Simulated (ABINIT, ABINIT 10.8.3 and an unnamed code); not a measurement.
# AgBr (Bromargyrite): Bethe-Salpeter spectra with ABINIT

How far does the k mesh set the exciton binding of AgBr (Bromargyrite)?

Method: PBE and many-body steps on it, plane waves, in ABINIT 10.8.3 and the unnamed code.

## (1) Starting point

It takes space group Fm-3m (No. 225, cubic). Conventional cell: a = 5.774 Å, b = 5.774 Å, c = 5.774 Å, α = 90.00°, β = 90.00°, γ = 90.00°. Ag has 6 Br at 2.89 Å nearest. Nearest to Br lie 6 Ag at 2.89 Å. Farther neighbours and most contacts between anions are not listed.

The cell and positions come from the Crystallography Open Database and are kept as given unless a step says otherwise.

## (2) Empty states on the mesh, 4×4×4 mesh, 114 bands

This step: ABINIT 10.8.3; DFT, PBE, plane waves, norm-conserving pseudopotentials.

The sums over transitions need many empty states on a uniform mesh; this step solves for them.

run.abi

```
acell 3*1.0 Angstrom
rprim 
  0.000000000000 2.887250000000 2.887250000000
  2.887250000000 0.000000000000 2.887250000000
  2.887250000000 2.887250000000 0.000000000000
ntypat 2
znucl 47 35
natom 2
typat 1 2
xred 
  0.000000000000 0.000000000000 0.000000000000
  0.500000000000 0.500000000000 0.500000000000
pp_dirpath "pseudos"
pseudos "Ag.upf, Br.upf"
ecut 37
ngkpt 4 4 4
nshiftk 1
shiftk 0 0 0
kptopt 1
chksymbreak 0
irdden 1
istwfk *1
nband 114
prtvol 0
optdriver 6
gwr_task "HDIAGO"
paral_kgb 0
occopt 1
indata_prefix "in"
outdata_prefix "out"
tmpdata_prefix "tmp"
```

Started as:

```sh
> OMP_NUM_THREADS=1 mpirun -n 8 abinit run.abi > log
```

Output:

```text
.Version 10.8.3 of ABINIT. v10.8.2 released Aug 2026.

 Symmetries : space group Fm -3 m (#225); Bravais cF (face-center cubic)
[... echo of the input left out ...]
== DATASET  1 ==================================================================
-   mpi_nproc: 8, omp_nthreads: 1 (-1 if OMP is not activated)

--- !DatasetInfo
iteration_state: {dtset: 1, }
dimensions: {natom: 2, nkpt: 8, mband: 114, nsppol: 1, nspinor: 1, nspden: 1, mpw: 3512, }
cutoff_energies: {ecut:  37.0, pawecutdg:  -1.0, }
[...]
Indirect band gap semiconductor
 Fundamental gap:     0.676 (eV)
   VBM:     4.662 (eV) at k: [ 5.0000E-01,  0.0000E+00,  0.0000E+00]
   CBM:     5.338 (eV) at k: [ 0.0000E+00,  0.0000E+00,  0.0000E+00]
 Direct gap:         2.544 (eV) at k: [ 0.0000E+00,  0.0000E+00,  0.0000E+00]

== END DATASET(S) ==============================================================
================================================================================

 -outvars: echo values of variables after computation  --------
           etotal      0.0000000000E+00
            nband         114
             nkpt           8
          spgroup         225
 [... the other variables as echoed above ...]

 Calculation completed.
```

It took 30 s on 8 MPI ranks of Arm Neoverse V2, shared host; peak memory 5.7 GiB; 3.9 min of CPU time.

Numbers from this step:

- gap: 0.6764 eV
- k of the valence top: 0.5, 0, 0
- k of the conduction bottom: 0, 0, 0
- least direct gap: 2.544 eV
- k points computed: 8
- lowest point of the top converged band, above the valence top: 80.8682 eV

On this mesh the gap is 0.676 eV.

The density comes from a self-consistent run that is not shown.

## (3) Screening, 4×4×4 mesh, 106 bands, screening to 149.7 eV

The RPA dielectric matrix is built and inverted for each q.

This step: RPA screening on PBE, plane waves, norm-conserving pseudopotentials.

Edit run.abi of step 2 so:

```diff
@@ -20,10 +20,11 @@
 chksymbreak 0
-irdden 1
 istwfk *1
-nband 114
-prtvol 0
-optdriver 6
-gwr_task "HDIAGO"
-paral_kgb 0
 occopt 1
+irdwfk 1
+optdriver 3
+nband 106
+ecuteps 5.5
+inclvkb 2
+awtr 1
+symchi 1
 indata_prefix "in"
```

Output:

```text
.Version 10.8.3 of ABINIT. v10.8.2 released Aug 2026.

 Symmetries : space group Fm -3 m (#225); Bravais cF (face-center cubic)
[... echo of the input left out ...]
== DATASET  1 ==================================================================
-   mpi_nproc: 8, omp_nthreads: 1 (-1 if OMP is not activated)

--- !DatasetInfo
iteration_state: {dtset: 1, }
dimensions: {natom: 2, nkpt: 8, mband: 106, nsppol: 1, nspinor: 1, nspden: 1, mpw: 3512, }
cutoff_energies: {ecut:  37.0, pawecutdg:  -1.0, }
[...]
--------------------------------------------------------------------------------
[... chi0 elements left out ...]
 For q-point:  0.000010 0.000020 0.000030
  dielectric constant =   6.7296
  dielectric constant without local fields =   7.2694

  Average fulfillment of the sum rule on Im[epsilon] for q-point    1 :     67.55  [%]
[... wings left out ...]
  q-point number  2        q = ( 0.250000, 0.000000, 0.000000) [r.l.u.]
--------------------------------------------------------------------------------
[... chi0 elements left out ...]
  Average fulfillment of the sum rule on Im[epsilon] for q-point    2 :     80.49  [%]

 [... 6 further q-points ...]
```

Run time: 13 s. Hardware: 8 MPI ranks; peak memory 1.4 GiB.

This step gave:

| Property | Result |
| --- | --- |
| ε∞ with local fields, on this mesh, along the program's q direction | 6.730 |
| the same without local fields | 7.269 |
| plasma frequency | 27.29 eV |
| plane waves in the screening matrix | 181 |

Local fields lower ε∞ by 7 %. On a Γ-centred mesh this coarse the value itself is usually too large, while a short band sum pulls it down.

## (4) Self-energy, 4×4×4 mesh, 106 bands, screening to 149.7 eV

The self-energy is evaluated for the states that the input lists, and the levels follow from it, in one-shot runs by the linearised quasiparticle equation.

This step: G0W0 on PBE, plane waves, norm-conserving pseudopotentials.

Edit run.abi of step 3 so:

```diff
@@ -23,8 +23,17 @@
 irdwfk 1
-optdriver 3
+optdriver 4
 nband 106
+gwcalctyp 0
+ecutsigx 37
+symsigma 1
+nkptgw 2
+kptgw 
+  0.5000000000 0.0000000000 0.0000000000
+  0.0000000000 0.0000000000 0.0000000000
+bdgw 
+  12 15
+  11 17
 ecuteps 5.5
-inclvkb 2
-awtr 1
-symchi 1
+irdscr 1
+ppmodel 1
 indata_prefix "in"
```

Output:

```text
.Version 10.8.3 of ABINIT. v10.8.2 released Aug 2026.

 Symmetries : space group Fm -3 m (#225); Bravais cF (face-center cubic)
[... echo of the input left out ...]
== DATASET  1 ==================================================================
-   mpi_nproc: 8, omp_nthreads: 1 (-1 if OMP is not activated)

--- !DatasetInfo
iteration_state: {dtset: 1, }
dimensions: {natom: 2, nkpt: 8, mband: 106, nsppol: 1, nspinor: 1, nspden: 1, mpw: 3512, }
cutoff_energies: {ecut:  37.0, pawecutdg:  -1.0, }
[...]
Band     E0 <VxcDFT>   SigX SigC(E0)      Z dSigC/dE  Sig(E)    E-E0       E
[...]
16  14.594 -11.297  -6.448  -4.277   0.819  -0.221 -10.828   0.469  15.063
       17  14.594 -11.297  -6.448  -4.277   0.819  -0.221 -10.828   0.469  15.063

== END DATASET(S) ==============================================================
================================================================================

 -outvars: echo values of variables after computation  --------
           etotal      0.0000000000E+00
            nband         106
             nkpt           8
          spgroup         225
 [... the other variables as echoed above ...]

 Calculation completed.
```

The job ended after 4.7 s (8 MPI ranks; peak memory 1.3 GiB).

Numbers from this step:

```
G0W0 gap on the points computed              : 1.602 eV
starting gap on the mesh                     : 0.6764 eV
k of the valence top                         : 0.5, 0, 0
k of the conduction bottom                   : 0, 0, 0
least direct G0W0 gap on the computed points : 3.660 eV
```

The gap on the mesh goes from 0.68 eV to 1.60 eV, a correction of +0.93 eV.

The gap opens by 0.926 eV; the next steps shift the empty bands rigidly by 0.926 eV. The least direct G0W0 gap is 3.660 eV, so this shift leaves the direct transitions −0.19 eV off.

## (5) Excitons

Optical absorption needs the electron-hole interaction, solved here in a basis of vertical transitions on the mesh.

This step: Bethe-Salpeter equation on PBE with a scissors shift, plane waves, norm-conserving pseudopotentials.

Edit run.abi of step 4 so:

```diff
@@ -23,17 +23,17 @@
 irdwfk 1
-optdriver 4
-nband 106
-gwcalctyp 0
-ecutsigx 37
-symsigma 1
-nkptgw 2
-kptgw 
-  0.5000000000 0.0000000000 0.0000000000
-  0.0000000000 0.0000000000 0.0000000000
-bdgw 
-  12 15
-  11 17
-ecuteps 5.5
+optdriver 99
+bs_calctype 1
+mbpt_sciss 0.926 eV
+bs_loband 6
+nband 15
+bs_exchange_term 1
+bs_coulomb_term 11
+bs_coupling 0
+bs_algorithm 1
+bs_freq_mesh 0 9 0.05 eV
+zcut 0.15 eV
+ecuteps 4
+ecutwfn 18.5
+inclvkb 2
 irdscr 1
-ppmodel 1
 indata_prefix "in"
```

Output:

```text
.Version 10.8.3 of ABINIT. v10.8.2 released Aug 2026.

 Symmetries : space group Fm -3 m (#225); Bravais cF (face-center cubic)
[... echo of the input left out ...]
== DATASET  1 ==================================================================
-   mpi_nproc: 8, omp_nthreads: 1 (-1 if OMP is not activated)

--- !DatasetInfo
iteration_state: {dtset: 1, }
dimensions: {natom: 2, nkpt: 8, mband: 15, nsppol: 1, nspinor: 1, nspden: 1, mpw: 1243, }
cutoff_energies: {ecut:  18.5, pawecutdg:  -1.0, }
electrons: {nelect:   2.60000000E+01, charge:   0.00000000E+00, occopt:   1.00000000E+00, tsmear:   1.00000000E-02, }

 Exciton: Calculation of dielectric properties by solving the Bethe-Salpeter equation
 in frequency domain and reciprocal space on a transitions basis set.
 Based on a program developed by L. Reining, V. Olevano, F. Sottile,
 S. Albrecht, and G. Onida. Incorporated in ABINIT by M. Giantomassi.

.Using double precision arithmetic ; gwpc =  8

[... cell and pseudopotentials left out ...]
--------------------------------------------------------------------------------

 ==== K-mesh for the wavefunctions ====
 Number of points in the irreducible wedge :     8
[... list of points left out ...]
 Together with 48 symmetry operations and time-reversal symmetry
 yields    64 points in the full Brillouin Zone.

 ==== Q-mesh for the screening function ====
 Number of points in the irreducible wedge :     8
[... list of points left out ...]
 Together with 48 symmetry operations and time-reversal symmetry
 yields    64 points in the full Brillouin Zone.

 vcoul_init : cutoff-mode = AUXILIARY_FUNCTION
 q-points for optical limit:   1
     1)      0.000010    0.000020    0.000030
 setmesh: FFT mesh size selected  =    24x   24x   24
          total number of points  =        13824

 ==== Fundamental parameters for the solution of the Bethe-Salpeter equation: ====
 Algorithm: Direct diagonalization.
 Dimension of the v, W matrices,  npweps  = 137
 Cutoff for the wavefunctions,    npwwfn  = 1243
 Number of k-points in the IBZ,   nkibz   = 8
 Highest empty band included,     nband   = 15
 === Spin UP ===
 Number of resonant transitions          1024
 Lowest occupied state                   6
 Highest occupied state                  13
 Lowest unoccupied state                 14
 Highest unoccupied state                15
 Minimum frequency [eV]           Emin    =   0.00
 Maximum frequency [eV]           Emax    =   9.00
 Frequency step [eV]              dE      =   0.05
 Lorentzian broadening [eV]       eta     =   0.15
 RPA L0 with KS energies and KS wavefunctions
 Scissors operator energy [eV] =          0.93
 Local fields effects (v term) included
 Excitonic effects (W term) included
 Full W_GG' included
 W is read from an external SCR file
 Resonant-only calculation (Hermitian case)

 Calculating epsilon_Macro(q-->0,w), along the following directions:
 q = (  1.002704  0.000000  0.000000) [r.l.u.]
 q = (  0.000000  1.002704  0.000000) [r.l.u.]
 q = (  0.000000  0.000000  1.002704) [r.l.u.]
 q = (  0.000000  0.868367  0.868367) [r.l.u.]
 q = (  0.868367  0.000000  0.868367) [r.l.u.]
 q = (  0.868367  0.868367  0.000000) [r.l.u.]
 Number of electrons calculated from density =   25.9696; Expected =   26.0000
 average of density, n =  0.079944
 r_s =    1.4400
 omega_plasma =   27.2739 [eV]

. Writing resonant excitonic Hamiltonian on file out_BSR; file size=   0.01 [Gb].
 Direct diagonalization of the resonant excitonic Hamiltonian, Matrix size= 1024
. Using LAPACK sequential version.
 Excitonic eigenvalues in eV up to n=   32
   3.06146   3.06169   3.06176   3.84096   3.84387   3.89600   3.89791   3.89803
   4.03541   4.04266   4.04395   4.08412   4.08604   4.12316   4.12554   4.12602
   4.12634   4.12872   4.12876   4.15946   4.15968   4.15972   4.16353   4.16359
   4.30742   4.30959   4.31380   4.31700   4.31713   4.32000   4.32930   4.32936

 First excitonic eigenvalue=    3.06 [eV]
 Last  excitonic eigenvalue=   13.22 [eV]

 GW  direct gap       3.47  0.00 [eV]
 EXC direct gap       3.06  0.00 [eV]
 EXC binding energy   0.41  0.00 [eV]

 Excitonic eigenvalues up to the GW energy gap [eV]
  1 (  3.06  0.00)
  2 (  3.06  0.00)
  3 (  3.06  0.00)

 Macroscopic dielectric function:
 omega [eV] <KS_RPA_nlf>  <GW_RPA_nlf>  <BSE>
   0.0000   5.7648   0.0000   4.9110   0.0000   5.4808   0.0000
   0.0500   5.7656   0.0046   4.9114   0.0023   5.4814   0.0036
   0.1000   5.7679   0.0092   4.9126   0.0046   5.4832   0.0072
   0.1500   5.7717   0.0138   4.9145   0.0069   5.4862   0.0109
   0.2000   5.7770   0.0185   4.9171   0.0092   5.4904   0.0145
   0.2500   5.7839   0.0232   4.9206   0.0115   5.4958   0.0182
   0.3000   5.7923   0.0279   4.9248   0.0139   5.5025   0.0219
   0.3500   5.8023   0.0328   4.9298   0.0162   5.5104   0.0257
   0.4000   5.8140   0.0377   4.9356   0.0186   5.5195   0.0296
   0.4500   5.8273   0.0428   4.9421   0.0210   5.5299   0.0334

 Writing KS-RPA macroscopic dielectric function without local fields to file: out_RPA_NLF_MDF
 Writing GW-RPA macroscopic dielectric function without local fields to file: out_GW_NLF_MDF
 Writing EXC Macroscopic dielectric function to file: out_EXC_MDF

== END DATASET(S) ==============================================================
================================================================================

 -outvars: echo values of variables after computation  --------
           etotal      0.0000000000E+00
            nband          15
             nkpt           8
          spgroup         225
 [... the other variables as echoed above ...]

 Calculation completed.
```

Elapsed: 16 s, on 8 MPI ranks; peak memory 0.72 GiB.

Numbers from this step:

```yaml
direct_gap_of_the_transition_levels: 3.470 eV
transitions_in_the_window: 1024
first_strong_exciton_over_a_fiftieth_of_the_strongest_listed: 3.061 eV
lowest_state: 3.061 eV
binding_of_the_lowest_state_below_the_direct_gap: 0.4083 eV
coulomb_term_of_one_mesh_cell: 0.4176 eV
```

The binding is 0.98 times the screened Coulomb term of one mesh cell (0.42 eV), so it is not shown settled.

The lowest state lies at 3.061 eV, 0.408 eV under the direct gap.

Lines within 3 meV are set at the lowest of them, and the highest group, which the list may cut short, is left out. Exciton lines, with heights relative to the strongest:

| position (eV) | lines merged | oscillator strength, relative |
| --- | --- | --- |
| 3.062 | 3 | 79 |
| 3.841 | 2 | 0.0 |
| 3.896 | 3 | 0.0 |
| 4.035 | 1 | 53 |
| 4.043 | 2 | 100 |
| 4.084 | 2 | 0.2 |

The ε₂ has structure finer than the step of the table below, so its rows give means over 0.25 eV, whole bins alone (the curve runs from 0 to 9 eV). Peaks (eV: height): BSE 3.050: 8.88, 4.050: 17.6, 4.950: 16.3; no electron-hole interaction 3.450: 6.10, 4.550: 13.7, 5.400: 17.9, 6.250: 8.59; Kohn-Sham, no shift 2.550: 6.19, 3.600: 13.6, 4.450: 17.7, 5.300: 8.71.

Mean over the three Cartesian directions of q; broadening 0.15 eV; transition window only. Limits: finite bands, cutoff and mesh; d shell near the gap, gap tends to lie low; no spin-orbit coupling; coarse k mesh; exciton not shown settled in the k mesh. The ε₂ by photon energy; means over each step:

| photon energy (eV) | BSE | no electron-hole interaction | Kohn-Sham, no shift |
| --- | --- | --- | --- |
| 0.25 | 0.0183 | 0.0115 | 0.0233 |
| 0.50 | 0.0375 | 0.0235 | 0.0482 |
| 0.75 | 0.0589 | 0.0365 | 0.0768 |
| 1.00 | 0.0840 | 0.0509 | 0.112 |
| 1.25 | 0.115 | 0.0678 | 0.160 |
| 1.50 | 0.156 | 0.0882 | 0.231 |
| 1.75 | 0.214 | 0.114 | 0.356 |
| 2.00 | 0.304 | 0.149 | 0.635 |
| 2.25 | 0.466 | 0.199 | 1.63 |
| 2.50 | 0.832 | 0.279 | 4.96 |
| 2.75 | 2.12 | 0.430 | 2.91 |
| 3.00 | 6.90 | 0.810 | 1.70 |
| 3.25 | 4.50 | 2.43 | 2.87 |
| 3.50 | 2.50 | 5.11 | 9.30 |
| 3.75 | 4.81 | 2.20 | 10.8 |
| 4.00 | 14.2 | 1.82 | 5.47 |
| 4.25 | 9.22 | 3.95 | 8.45 |
| 4.50 | 4.95 | 11.4 | 15.9 |
| 4.75 | 8.51 | 8.91 | 9.18 |
| 5.00 | 14.6 | 5.20 | 6.46 |
| 5.25 | 8.29 | 11.5 | 7.74 |
| 5.50 | 5.14 | 14.7 | 4.69 |
| 5.75 | 5.79 | 7.43 | 2.86 |
| 6.00 | 3.67 | 6.74 | 2.51 |
| 6.25 | 2.47 | 7.56 | 2.08 |
| 6.50 | 2.36 | 3.67 | 1.62 |
| 6.75 | 1.96 | 2.81 | 1.51 |
| 7.00 | 1.31 | 2.37 | 2.46 |
| 7.25 | 1.14 | 1.93 | 3.15 |
| 7.50 | 1.95 | 1.51 | 2.99 |
| 7.75 | 2.79 | 1.66 | 2.72 |
| 8.00 | 2.72 | 2.85 | 2.10 |
| 8.25 | 2.50 | 3.07 | 1.95 |
| 8.50 | 2.35 | 2.97 | 2.71 |
| 8.75 | 1.79 | 2.62 | 1.91 |

## (6) Triplet (no exchange term)

Edit run.abi of step 5 so:

```diff
@@ -28,3 +28,3 @@
 nband 15
-bs_exchange_term 1
+bs_exchange_term 0
 bs_coulomb_term 11
@@ -32,3 +32,3 @@
 bs_algorithm 1
-bs_freq_mesh 0 9 0.05 eV
+bs_freq_mesh 0 7 0.05 eV
 zcut 0.15 eV
```

Output:

```text
.Version 10.8.3 of ABINIT. v10.8.2 released Aug 2026.

 Symmetries : space group Fm -3 m (#225); Bravais cF (face-center cubic)
[... echo of the input left out ...]
== DATASET  1 ==================================================================
-   mpi_nproc: 8, omp_nthreads: 1 (-1 if OMP is not activated)

--- !DatasetInfo
iteration_state: {dtset: 1, }
dimensions: {natom: 2, nkpt: 8, mband: 15, nsppol: 1, nspinor: 1, nspden: 1, mpw: 1243, }
cutoff_energies: {ecut:  18.5, pawecutdg:  -1.0, }
electrons: {nelect:   2.60000000E+01, charge:   0.00000000E+00, occopt:   1.00000000E+00, tsmear:   1.00000000E-02, }

 Exciton: Calculation of dielectric properties by solving the Bethe-Salpeter equation
 in frequency domain and reciprocal space on a transitions basis set.
 Based on a program developed by L. Reining, V. Olevano, F. Sottile,
 S. Albrecht, and G. Onida. Incorporated in ABINIT by M. Giantomassi.

.Using double precision arithmetic ; gwpc =  8

[... cell and pseudopotentials left out ...]
--------------------------------------------------------------------------------

 ==== K-mesh for the wavefunctions ====
 Number of points in the irreducible wedge :     8
[... list of points left out ...]
 Together with 48 symmetry operations and time-reversal symmetry
 yields    64 points in the full Brillouin Zone.

 ==== Q-mesh for the screening function ====
 Number of points in the irreducible wedge :     8
[... list of points left out ...]
 Together with 48 symmetry operations and time-reversal symmetry
 yields    64 points in the full Brillouin Zone.

 vcoul_init : cutoff-mode = AUXILIARY_FUNCTION
 q-points for optical limit:   1
     1)      0.000010    0.000020    0.000030
 setmesh: FFT mesh size selected  =    24x   24x   24
[...]
q = (  0.868367  0.868367  0.000000) [r.l.u.]
 Number of electrons calculated from density =   25.9696; Expected =   26.0000
 average of density, n =  0.079944
 r_s =    1.4400
 omega_plasma =   27.2739 [eV]

. Writing resonant excitonic Hamiltonian on file out_BSR; file size=   0.01 [Gb].
 Direct diagonalization of the resonant excitonic Hamiltonian, Matrix size= 1024
. Using LAPACK sequential version.
 Excitonic eigenvalues in eV up to n=   32
   3.04372   3.04408   3.04417   3.73377   3.74123   3.84787   3.85297   3.85320
   4.00346   4.01204   4.01347   4.04414   4.04679   4.12144   4.12544   4.12598
   4.12626   4.12725   4.12730   4.14835   4.14917   4.14925   4.16349   4.16354
   4.29308   4.30426   4.31033   4.31313   4.31464   4.31851   4.31979   4.32848

 First excitonic eigenvalue=    3.04 [eV]
 Last  excitonic eigenvalue=   13.17 [eV]

 GW  direct gap       3.47  0.00 [eV]
 EXC direct gap       3.04  0.00 [eV]
 EXC binding energy   0.43  0.00 [eV]

 Excitonic eigenvalues up to the GW energy gap [eV]
  1 (  3.04  0.00)
  2 (  3.04  0.00)
  3 (  3.04  0.00)

 Macroscopic dielectric function:
 omega [eV] <KS_RPA_nlf>  <GW_RPA_nlf>  <BSE>
   0.0000   5.7648   0.0000   4.9110   0.0000   5.5873   0.0000
   0.0500   5.7656   0.0046   4.9114   0.0023   5.5879   0.0038
   0.1000   5.7679   0.0092   4.9126   0.0046   5.5898   0.0076
[...]
0.4000   5.8140   0.0377   4.9356   0.0186   5.6282   0.0313
   0.4500   5.8273   0.0428   4.9421   0.0210   5.6392   0.0354

 Writing KS-RPA macroscopic dielectric function without local fields to file: out_RPA_NLF_MDF
 Writing GW-RPA macroscopic dielectric function without local fields to file: out_GW_NLF_MDF
 Writing EXC Macroscopic dielectric function to file: out_EXC_MDF

== END DATASET(S) ==============================================================
================================================================================

 -outvars: echo values of variables after computation  --------
           etotal      0.0000000000E+00
            nband          15
             nkpt           8
          spgroup         225
 [... the other variables as echoed above ...]

 Calculation completed.
```

Elapsed: 16 s, on 8 MPI ranks; peak memory 0.72 GiB; 2.1 min of CPU time.

The lowest triplet lies at 3.044 eV; without spin-orbit coupling triplets are dark, so no spectrum is read.

[end of part 1 of 3]

[Paths, hosts, dates, memory and timing lines, banners, echoed tables and standing remarks are left out of the program output.]

[Logs are printed without paths, hosts, clocks, repeated set-up lines and the standing remarks that a program may print on its own settings, such as how far it seeks lower states.]

[Runs of the session that timed out or met a known fault of the program may be left out.]

[Hosts, paths, dates, database ids (printed as entryN), source tags and the programs' standing remarks are cut or masked in the printed files.]

[G0W0 gaps are taken among the corrected bands and points alone; a level outside them can change the order at an edge.]

[Where the unnamed code stands beside ABINIT at settings called matched, ABINIT's density can come from a denser mesh and the files from another edition; pairs whose starting gaps differed by over 0.03 eV were left out, so agreement reads better than it is.]
